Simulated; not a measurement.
# The valence band of GaCo as photoemission sees it, part 2 of 4

Aim: the valence spectrum of GaCo from He I to hard X-rays, and which orbitals make each feature.

DFT, PBEsol, plane-wave PAW, default files, scalar-relativistic (the session's first sound run).

So far: Set-up; Self-consistent run, DOS and bands.

## Step 2: Self-consistent run, DOS and bands (continued)

Sums over each group's atoms; left-over states aren't shared out by site. Site centres, by row:

```
group  element  shell  occupied states  centre of occupied part (eV)  centre up to the window's top (eV)
  Ga1       Ga     4s            1.081                         -7.59                               -2.57
  Ga1       Ga     4p            2.234                        -4.714                               1.643
  Ga1       Ga     3d            9.983                        -14.82                              -14.79
  Co2       Co     4s           0.4326                        -7.011                                2.93
  Co2       Co     3d            8.082                        -1.958                              -1.185
```

Shapes are the site's partial DOS without matrix elements, which overweights lines from ligand s bands. Emission peaks, by row:

```csv
line,energy (eV),height (%)
Ga K-beta valence,-3.5,100
Ga L3-N1,-7.6,100
Co L-alpha,-1.2,100
```

The spectra weight each projected shell by its atomic cross section (Dirac–Hartree–Slater) and angular factor, for unpolarised light with the analyser at 60° from the beam. Broadening, on top of any smearing of the DOS itself: a Gaussian of 0.6 eV and a Lorentzian of 0.2 eV plus 0.08 times the binding energy (full widths), Fermi edge at 300 K. Curves are cut 10 eV under the photon energy, above any shell that the free atom's threshold puts out of reach, or at the lower edge of the window: 11.2 eV at 21.2 eV, 16.6 eV at 100 eV, 16.6 eV at 1253.6 eV, 16.6 eV at 1486.7 eV and 16.6 eV at 8047.8 eV. A star in tables and legends marks shells that hold the states left over by the projection (0.6 % of the filled ones), a stand-in for orbitals that the files don't project on. Dipole terms alone, which is rough above 3 keV; no background, satellites or final-state effects.

Share of each shell in the spectrum's area (%), by photon energy:

```
shell  21.2 eV  100 eV  1253.6 eV  1486.7 eV  8047.8 eV
Ga 4s      0.2     0.3        2.5        3.3       35.7
Ga 4p     13.4     0.1        2.0        2.5        8.3
Ga 3d      0.0    54.5       73.3       72.6       39.4
Co 4s      0.3     0.1        0.6        0.8        7.5
Co 3d     85.9    45.0       21.5       20.8        9.0
```

At this lattice the functional leaves a pressure of -7.3 GPa, which narrows the bands against the functional's own equilibrium. The starting moments died away, so the state found is non-magnetic. At the Fermi level the DOS is 0.99 states/eV a cell, and on the broadened curves Co 3d holds 82 % of the total there.

## Step 3: With spin–orbit coupling

This step: DFT, PBEsol, plane-wave PAW, default files, with spin-orbit coupling.

Spin–orbit coupling splits and shifts levels of heavy atoms, so the bands are solved again with spinors.

input.yaml

```yaml
crystal:
  lattice:
    - [2.878, 0.0, 0.0]
    - [0.0, 2.878, 0.0]
    - [0.0, 0.0, 2.878]
  atoms:
    - { symbol: Ga, position: [0.5, 0.5, 0.5] }
    - { symbol: Co, position: [0.0, 0.0, 0.0], spin: 2.0, spin_axis: [0, 0, 1] }
magnetization:
  noncollinear: true
  spin_orbit: true
kpoints:
  mp_grid: { grid: [14, 14, 14] }
  band_path:
    path:
      - [[0.0, 0.0, 0.0], [0.0, 0.5, 0.0], [0.5, 0.5, 0.0], [0.0, 0.0, 0.0], [0.5, 0.5, 0.5], [0.0, 0.5, 0.0]]
      - [[0.5, 0.5, 0.5], [0.5, 0.5, 0.0]]
    npoints: 15
scf:
  occupations: { method: fermi_dirac, width: 0.05 }
  n_extra_bands: 16
hamiltonian:
  xc: pbesol
  pseudopotentials: { kind: paw_fr }
output:
  forces: true
  stress: true
  dos:
    projected: true
    de: 0.05
    e_range: [-30, 12]
    nscf_kmesh: { grid: [22, 22, 22] }
    method: { smearing: { sigma: 0.08, scheme: gaussian } }
  fatbands: true
```

Command:

```sh
$ dft run input.yaml --threads 2 --pin off --max-ram 4096MiB --backend cpu --events-out ev --progress --plain --runs-dir out
```

Numbers of over 12 decimals in the logs are rounded to 6 here.

Output:

```text
Warning: output.stress: scf.convergence.dr2_threshold = 1e-7 eV (the SCF's general default) is looser than the 2e-10 eV advised for a printed stress (1e-10 eV for each atom of the cell: 2). What an SCF threshold leaves in a stress goes as its square root, and in the free energy as the threshold itself, and one threshold admits the most on a small cell: [figures from the program's tests cut] Set scf.convergence.dr2_threshold to 2e-10 eV or tighter. The threshold is an SCF's pass mark: one that does not reach it within its budget of iterations ends unconverged, or closes short of it on a stop that the run arms, and scf.convergence.dr2_threshold's page says what that costs each kind of run
[...]
Crystal: 2 atoms, lattice volume = 23.838 Å³
Basis set: ecut = 420 eV, 461 PW (Γ), exchange–correlation on 40×40×40 points (8 copies of the dense FFT grid, shifted against one another)
Bands: 46, of which v1, the nominal top of the filled ones, is band 30 counted from 1 (29 counted from 0)
Symmetry: 8 space group operations + 8 with time reversal
[...]
k-points: 288 of 2744 (time reversal used)
Projection manifold: j_resolved (fully-relativistic pseudo-atomic orbitals)
[...]
Starting moments: Σ|m| = 2 μB on 1 of 2 sites
[...]
SCF iter   1: F=—  HF=-8837.422252 eV  |F-HF|=—  |Δ(HF+E_count)|=         —  Δρ=1.81e-1  dr2=3.53e0  dr2_m=1.78e0  ethr=3.10e-3  |M|=7.38e-1 ∫|m|=9.52e-1 μB  |m|>n=0.0e0 m-floor=0.0e0 τ_xc=0.0e0 mc-row=0.0e0  β_m=0.30  ⟨swp⟩=6.3  Hψ=67388  notcnv=0  defer=947
[...]
SCF iter   9: F=—  HF=-8837.132901 eV  |F-HF|=—  |Δ(HF+E_count)|=   8.85e-3  Δρ=4.31e-2  dr2=8.09e-5  dr2_m=1.01e-1  ethr=1.51e-7  |M|=3.56e-1 ∫|m|=5.35e-1 μB  |m|>n=0.0e0 m-floor=0.0e0 τ_xc=4.5e-5 mc-row=0.0e0  β_m=0.30  ⟨swp⟩=2.1  Hψ=23092  notcnv=0  defer=2531
[...]
spin-set hold released at iteration 9 (site moments contracting): the magnetisation degrees of freedom join the quasi-Newton model from the next iteration; the mixer history was flushed
SCF iter  10: F=—  HF=-8837.139007 eV  |F-HF|=—  |Δ(HF+E_count)|=   6.11e-3  Δρ=3.65e-2  dr2=6.26e-5  dr2_m=7.26e-2  ethr=1.51e-7  |M|=3.35e-1 ∫|m|=5.01e-1 μB  |m|>n=0.0e0 m-floor=0.0e0 τ_xc=4.4e-5 mc-row=0.0e0  β_m=0.40  ⟨swp⟩=2.2  Hψ=20312  notcnv=0  defer=2531
[...]
SCF iter  22: F=-8837.162186 eV  HF=-8837.162186 eV  |F-HF|=3.64e-12  |Δ(HF+E_count)|=  9.64e-11  Δρ=4.79e-7  dr2=9.98e-12  dr2_m=1.27e-11  ethr=1.00e-12  |M|=3.60e-5 ∫|m|=4.46e-5 μB  |m|>n=0.0e0 m-floor=0.0e0 τ_xc=1.3e-12 mc-row=0.0e0  ⟨swp⟩=3.3  Hψ=28862  notcnv=0
[...]
SCF 1 converged in 22 iterations: F = -8837.162186 eV  dr2 = 9.98e-12
[...]
NSCF: frozen V_eff on 92 k-points
[...]
SCF converged after 22 iterations
Magnetization: |M| = 0.0000 μB,  M = (-0.0000, -0.0000, -0.0000) μB
Absolute magnetization: 0.0000 μB (∫|m|, with the PAW one-centre terms)
  site 0: m = (+0.0000, +0.0000, +0.0000) μB, |m| = 0.0000 μB  (R = 1.03 Å)
  site 1: m = (+0.0000, +0.0000, -0.0000) μB, |m| = 0.0000 μB  (R = 1.03 Å)
Free energy (F): -8837.162186 eV
[...]
Internal energy: -8837.150969 eV  (E = F + TS)
E sigma→0 (E₀):  -8837.156578 eV
Entropy (-TS):   -0.011216 eV (-5.608 meV/atom)
Fermi energy:    16.747363 eV
[...]
--- Stress (GPa, compression-positive) ---
       -7.253849       0.000000       0.000000
        0.000000      -7.253849       0.000000
        0.000000       0.000000      -7.253849
  P = ⅓ Tr σ = -7.2538 GPa (-72.538 kbar)
--- Band table (eV; the first three rows and the last of 288) ---
  k-point 0: bands = [... 26 lower, 15.9858, 15.9858, 16.1003, 16.1003, 21.6711, 21.6711, 21.9828, 21.9828, ... 12 higher]
  k-point 1: bands = [... 26 lower, 15.9546, 15.9547, 16.0653, 16.0653, 21.1178, 21.1178, 21.9681, 21.9681, ... 12 higher]
  k-point 2: bands = [... 26 lower, 15.8093, 15.8093, 16.0378, 16.0378, 19.6690, 19.6690, 22.4428, 22.4428, ... 12 higher]
  k-point 287: bands = [... 26 lower, 16.5277, 16.5277, 17.3578, 17.3578, 20.4461, 20.4461, 20.5774, 20.5774, ... 12 higher]
```

Elapsed: 3.3 min, on 2 threads of Arm Neoverse V2, shared host; peak memory 1.1 GiB.

This step gave:

```yaml
free_energy: -8837.1622 eV
energy_at_zero_smearing: -8837.1566 eV
smearing_term_ts: 0.01122 eV
symmetry_operations: 8
pressure: -7.254 GPa
dos_at_the_fermi_level: 1.250 states/eV/cell
```

The electronic bands at the labelled points (eV, zero at the Fermi level; # counts the bands kept):

```csv
point,#7,#8,#9,#10,#11,#12,#13,#14
Γ,-0.76,-0.76,-0.76,-0.76,-0.64,-0.64,4.93,4.93
0.47 of the way,-1.29,-1.29,-1.21,-1.21,-0.71,-0.71,1.25,1.25
X,-1.79,-1.79,-1.71,-1.71,-0.71,-0.71,0.10,0.10
0.47 of the way,-2.08,-2.08,-1.51,-1.51,-0.94,-0.94,0.05,0.05
M,-2.50,-2.50,-1.25,-1.25,-1.19,-1.19,-0.25,-0.25
0.47 of the way,-1.81,-1.81,-1.30,-1.30,-1.00,-1.00,1.21,1.21
Γ,-0.76,-0.76,-0.76,-0.76,-0.64,-0.64,4.93,4.93
0.47 of the way,-1.71,-1.71,-1.44,-1.44,-1.40,-1.40,3.05,3.05
R,-0.21,-0.21,-0.21,-0.21,0.62,0.62,3.70,3.70
0.47 of the way,-1.50,-1.50,-1.20,-1.20,-0.31,-0.31,0.30,0.30
X,-1.79,-1.79,-1.71,-1.71,-0.71,-0.71,0.10,0.10
jump to R,-0.21,-0.21,-0.21,-0.21,0.62,0.62,3.70,3.70
0.47 of the way,-1.39,-1.39,-0.23,-0.23,0.68,0.68,0.72,0.72
M,-2.50,-2.50,-1.25,-1.25,-1.19,-1.19,-0.25,-0.25
```

Of the projections kept (Ga s, Ga p, Co s, Co d, not projected), the largest for each band there; the rest of the weight can lie on other orbitals:

| point | #7 | #8 | #9 | #10 | #11 | #12 | #13 | #14 |
| --- | --- | --- | --- | --- | --- | --- | --- | --- |
| Γ | Co d 0.99 | Co d 0.99 | Co d 0.99 | Co d 0.99 | Co d 0.99 | Co d 0.99 | Ga p 0.95 | Ga p 0.95 |
| X | Co d 0.94 | Co d 0.94 | Co d 0.94 | Co d 0.94 | Co d 1.00 | Co d 1.00 | Co d 0.88 | Co d 0.88 |
| M | Co d 0.80 | Co d 0.80 | Co d 0.98 | Co d 0.98 | Co d 0.98 | Co d 0.98 | Co d 1.00 | Co d 1.00 |
| Γ | Co d 0.99 | Co d 0.99 | Co d 0.99 | Co d 0.99 | Co d 0.99 | Co d 0.99 | Ga p 0.95 | Ga p 0.95 |
| R | Co d 1.00 | Co d 1.00 | Co d 1.00 | Co d 1.00 | Ga s 0.99 | Ga s 0.99 | not projected 1.00 | not projected 1.00 |
| X | Co d 0.94 | Co d 0.94 | Co d 0.94 | Co d 0.94 | Co d 1.00 | Co d 1.00 | Co d 0.88 | Co d 0.88 |

Maxima picked by a test of local sharpness, so broad peaks and shoulders can be missing; peaks within 0.45 eV of a curve's cut are left out. Valence peaks, by row:

```csv
photon energy (eV),binding energy (eV),height (% of the maximum within 13 eV),main shell,its share (%)
21.2,3.75,37.45,Ga 4p,58.51
21.2,2.55,56.6,Co 3d,72.83
21.2,1.1,100,Co 3d,92.51
60,14.75,72.79,Ga 3d,99.31
60,2.45,45.91,Co 3d,99.38
60,1.1,100,Co 3d,99.63
900,14.75,438.8,Ga 3d,99.82
900,6.3,8.095,Co 3d,36.77
900,2.5,47.85,Co 3d,92.28
900,1.1,100,Co 3d,96.8
1487,14.75,478.7,Ga 3d,99.73
1487,2.5,49.75,Co 3d,86.88
1487,1.1,100,Co 3d,94.75
9252,14.75,138.6,Ga 3d,95.18
9252,7.8,100,Ga 4s,89.62
9252,4.75,44.33,Ga 4s,61.55
9252,3.85,54.57,Ga 4s,46.05
9252,1.3,38.36,Co 3d,49.45
```

Spectra as before, but with a recipe of its own (widths, and in some runs the light), which changes peak heights and what is resolved: Gaussian 0.15 eV, Lorentzian 0.2 eV plus 0.03 times the binding energy, linear light, analyser at 0°, Fermi edge at 20 K; some photon energies differ too.

Side by side:

| quantity | this run | base run | difference |
| --- | --- | --- | --- |
| DOS at the Fermi level (states/eV/cell) | 1.2502 | 0.9867 | 0.263 |

No moment survives the cycle: this start ends non-magnetic.

## Step 4: With r²SCAN

This step: DFT, r2SCAN, plane-wave PAW, default files, scalar-relativistic.

The run is repeated with r²SCAN on the same cell, to see how much the levels hang on the functional.

input.yaml

```yaml
crystal:
  lattice:
    - [2.878, 0.0, 0.0]
    - [0.0, 2.878, 0.0]
    - [0.0, 0.0, 2.878]
  atoms:
    - { symbol: Ga, position: [0.5, 0.5, 0.5] }
    - { symbol: Co, position: [0.0, 0.0, 0.0], spin: 2.0 }
magnetization:
  spin_polarized: true
kpoints:
  mp_grid: { grid: [14, 14, 14] }
  band_path:
    path:
      - [[0.0, 0.0, 0.0], [0.0, 0.5, 0.0], [0.5, 0.5, 0.0], [0.0, 0.0, 0.0], [0.5, 0.5, 0.5], [0.0, 0.5, 0.0]]
      - [[0.5, 0.5, 0.5], [0.5, 0.5, 0.0]]
    npoints: 15
scf:
  occupations: { method: fermi_dirac, width: 0.05 }
  n_extra_bands: 8
hamiltonian:
  xc: r2scan
  pseudopotentials: { kind: paw }
output:
  forces: true
  stress: true
  dos:
    projected: true
    de: 0.05
    e_range: [-30, 12]
    nscf_kmesh: { grid: [22, 22, 22] }
  fatbands: true
```

Output:

```text
[...]
Crystal: 2 atoms, lattice volume = 23.838 Å³
Basis set: ecut = 500 eV, 619 PW (Γ), exchange–correlation on 96×96×96 points (64 copies of the dense FFT grid, shifted against one another)
Bands: 23, of which v1, the nominal top of the filled ones, is band 15 counted from 1 (14 counted from 0)
Symmetry: 48 space group operations
[...]
k-points: 120 of 2744
[...]
Starting moments: Σ|m| = 2 μB on 1 of 2 sites
[...]
SCF iter  17: F=-8922.157150 eV  HF=-8922.157150 eV  |F-HF|=1.84e-9  |Δ(HF+E_count)|=   1.26e-8  Δρ=3.92e-6 (↑3.92e-6 ↓2.58e-6)  dr2=6.51e-9  dr2_τ=1.81e-11  dr2_m=1.20e-10  M=0.439 μB ∫|m|=0.683 μB  ethr=1.94e-11  ⟨swp⟩=7.0  Hψ=24673  notcnv=0
SCF 1 converged in 17 iterations: F = -8922.157150 eV  dr2 = 6.51e-9
[...]
this state was not tested for a lower state beside it, because the mixer in use, unlike msr1, does not test its closes by its own steps (another_mixer; see scf.mixing.algorithm and scf.lower_state_search)
[...]
SCF converged after 17 iterations
Magnetization: 0.4386 μB (15.2193 up, 14.7807 down)
Absolute magnetization: 0.6824 μB (∫|ρ↑−ρ↓|, with the PAW one-centre terms)
[...]
Per-site moments (μB) at R_I (Å): [(-0.030165, 1.028124), (0.554712, 1.028124)]
Free energy (F): -8922.157150 eV
[...]
Internal energy: -8922.148904 eV  (E = F + TS)
E sigma→0 (E₀):  -8922.153027 eV
Entropy (-TS):   -0.008246 eV (-4.123 meV/atom)
Fermi energy:    16.536884 eV
[...]
--- Stress (GPa, compression-positive) ---
       -4.802770       0.000000       0.000000
        0.000000      -4.802770       0.000000
        0.000000       0.000000      -4.802770
  P = ⅓ Tr σ = -4.8028 GPa (-48.028 kbar)
--- Band table (eV; the first three rows and the last of 240) ---
  k-point 0 ↑: bands = [... 11 lower, 13.6294, 15.7515, 15.7515, 15.7515, 22.2670, 22.2670, 22.2670, 27.9153, ... 4 higher]
  k-point 1 ↑: bands = [... 11 lower, 13.6398, 15.6877, 15.6877, 15.7518, 21.4377, 22.4415, 22.4415, 27.9383, ... 4 higher]
  k-point 2 ↑: bands = [... 11 lower, 13.6694, 15.5199, 15.5199, 15.7529, 19.8104, 22.9416, 22.9416, 28.0073, ... 4 higher]
  k-point 119 ↓: bands = [... 11 lower, 12.4517, 17.4567, 17.4567, 17.7864, 20.5467, 20.5467, 20.5467, 21.7314, ... 4 higher]
```

Wall time 30 s (2 threads); peak memory 0.5 GiB; 58 s of CPU time.

Numbers from this step:

```yaml
free_energy: -8922.1571 eV
energy_at_zero_smearing: -8922.1530 eV
smearing_term_ts: 0.008246 eV
fermi_energy: 16.54 eV
magnetization: 0.4386 μB
absolute_magnetization: 0.6824 μB
site_moments: -0.03017, 0.5547 μB
symmetry_operations: 48
pressure: -4.803 GPa
dos_at_the_fermi_level: 0.9966 states/eV/cell
```

Electronic bands along the path, in eV, zero at the Fermi level; # counts the bands kept:

```
          point  up #4  up #5  up #6  up #7  down #4  down #5  down #6  down #7
              Γ  -0.77  -0.77  -0.77   5.74    -0.46    -0.46    -0.46     5.70
0.47 of the way  -1.28  -1.28  -0.77   1.34    -1.00    -1.00    -0.45     1.99
              X  -1.78  -1.78  -0.77  -0.25    -1.53    -1.50    -0.45     1.19
0.47 of the way  -2.08  -1.55  -1.00  -0.30    -1.29    -1.25    -0.70     1.14
              M  -2.74  -1.27  -1.27  -0.67    -1.87    -0.98    -0.98     0.89
0.47 of the way  -1.99  -1.34  -1.05   1.19    -1.15    -1.06    -0.75     2.00
              Γ  -0.77  -0.77  -0.77   5.74    -0.46    -0.46    -0.46     5.70
0.47 of the way  -1.68  -1.60  -1.60   3.24    -1.47    -0.84    -0.84     3.62
              R  -0.63  -0.63   1.28   4.21     0.93     0.93     1.26     4.02
0.47 of the way  -1.82  -1.34  -0.28   0.07    -0.85    -0.59    -0.10     1.26
              X  -1.78  -1.78  -0.77  -0.25    -1.53    -1.50    -0.45     1.19
      jump to R  -0.63  -0.63   1.28   4.21     0.93     0.93     1.26     4.02
0.47 of the way  -1.69  -0.65   0.83   0.83    -0.58     0.89     0.89     0.91
              M  -2.74  -1.27  -1.27  -0.67    -1.87    -0.98    -0.98     0.89
```

Of the projections kept (Ga s, Ga p, Co s, Co d, not projected), the largest for each band there; the rest of the weight can lie on other orbitals:

| point | up #4 | up #5 | up #6 | up #7 | down #4 | down #5 | down #6 | down #7 |
| --- | --- | --- | --- | --- | --- | --- | --- | --- |
| Γ | Co d 0.99 | Co d 0.99 | Co d 0.99 | Ga p 0.95 | Co d 0.99 | Co d 0.99 | Co d 0.99 | Ga p 0.95 |
| X | Co d 0.95 | Co d 0.95 | Co d 1.00 | Co d 0.86 | Co d 0.94 | Co d 0.98 | Co d 1.00 | Co d 0.90 |
| M | Co d 0.84 | Co d 0.99 | Co d 0.99 | Co d 1.00 | Co d 0.73 | Co d 0.98 | Co d 0.98 | Co d 1.00 |
| Γ | Co d 0.99 | Co d 0.99 | Co d 0.99 | Ga p 0.95 | Co d 0.99 | Co d 0.99 | Co d 0.99 | Ga p 0.95 |
| R | Co d 1.00 | Co d 1.00 | Ga s 0.99 | not projected 1.00 | Co d 1.00 | Co d 1.00 | Ga s 0.99 | not projected 1.00 |
| X | Co d 0.95 | Co d 0.95 | Co d 1.00 | Co d 0.86 | Co d 0.94 | Co d 0.98 | Co d 1.00 | Co d 0.90 |

Simulated valence spectra by photon energy, shown to 13 eV, since a deeper line would dwarf them at some energies; the 100 % can be that line's tail at the edge; this run's widths, added to any smearing of the DOS itself: Gaussian 0.35 eV, Lorentzian 0.1 eV plus 0.05 an eV of depth. Table of intensity by binding energy, zero at the Fermi level; values in % of the maximum within 13 eV:

```
binding energy (eV)  21.2 eV  150 eV  1486.7 eV  8047.8 eV
               -1.0     1.06    1.10       1.38       1.56
               -0.5     2.08    2.04       2.39       2.51
                0.0     15.7    13.9       15.3       17.1
                0.5     48.6    47.2       48.0       33.3
                1.0     93.5    93.6       93.4       59.1
                1.5     65.7    64.8       65.3       45.0
                2.0     43.5    39.9       41.7       32.1
                2.5     35.8    29.0       32.5       33.9
                3.0     36.7    25.5       31.6       46.2
                3.5     28.1    16.4       23.9       55.4
                4.0     23.8    12.3       20.3       59.9
                4.5     12.6    5.72       11.9       48.8
                5.0     9.16    4.04       9.73       47.8
                5.5     7.73    3.58       9.55       54.5
                6.0     7.21    3.67       10.8       71.2
                6.5     6.51    3.38       11.4       83.2
                7.0     5.51    2.82       11.3       88.6
                7.5     5.00    2.44       11.6       96.3
                8.0     4.59    2.16       11.7       99.3
                8.5     4.04    1.92       10.6       86.5
                9.0     3.52    1.81       9.54       73.6
                9.5     3.03    1.82       8.98       64.7
               10.0     2.54    1.93       8.72       57.5
               10.5     2.02    2.16       8.70       51.1
               11.0     1.33    2.52       8.96       44.7
               11.5        -    3.07       9.57       37.6
               12.0        -    3.94       10.7       28.5
               12.5        -    5.36       13.0       18.3
```

Spectra as before, but with a recipe of its own (widths, and in some runs the light), which changes peak heights and what is resolved: Gaussian 0.35 eV, Lorentzian 0.1 eV plus 0.05 times the binding energy, linear light, analyser at 30°, Fermi edge at 20 K; some photon energies differ too.

The two runs compared:

```csv
quantity,this run,base run,difference
DOS at the Fermi level (states/eV/cell),0.9966,0.9867,0.00990
```

(Continued in part 3 of 4.)

[Logs are printed without paths, hosts, clocks, repeated set-up lines and the standing remarks that a program may print on its own settings, such as how far it seeks lower states.]

[Hosts, paths, dates, database ids (printed as entryN), source tags and the programs' standing remarks are cut or masked in the printed files.]

[Maps of the electrostatic potential energy from the program leave out the sawtooth potential of an applied field or a dipole correction, so their vacuum need not be flat; work functions include it.]

[Peak lists hold at most the 14 tallest peaks of each spectrum; further lines can be left out.]
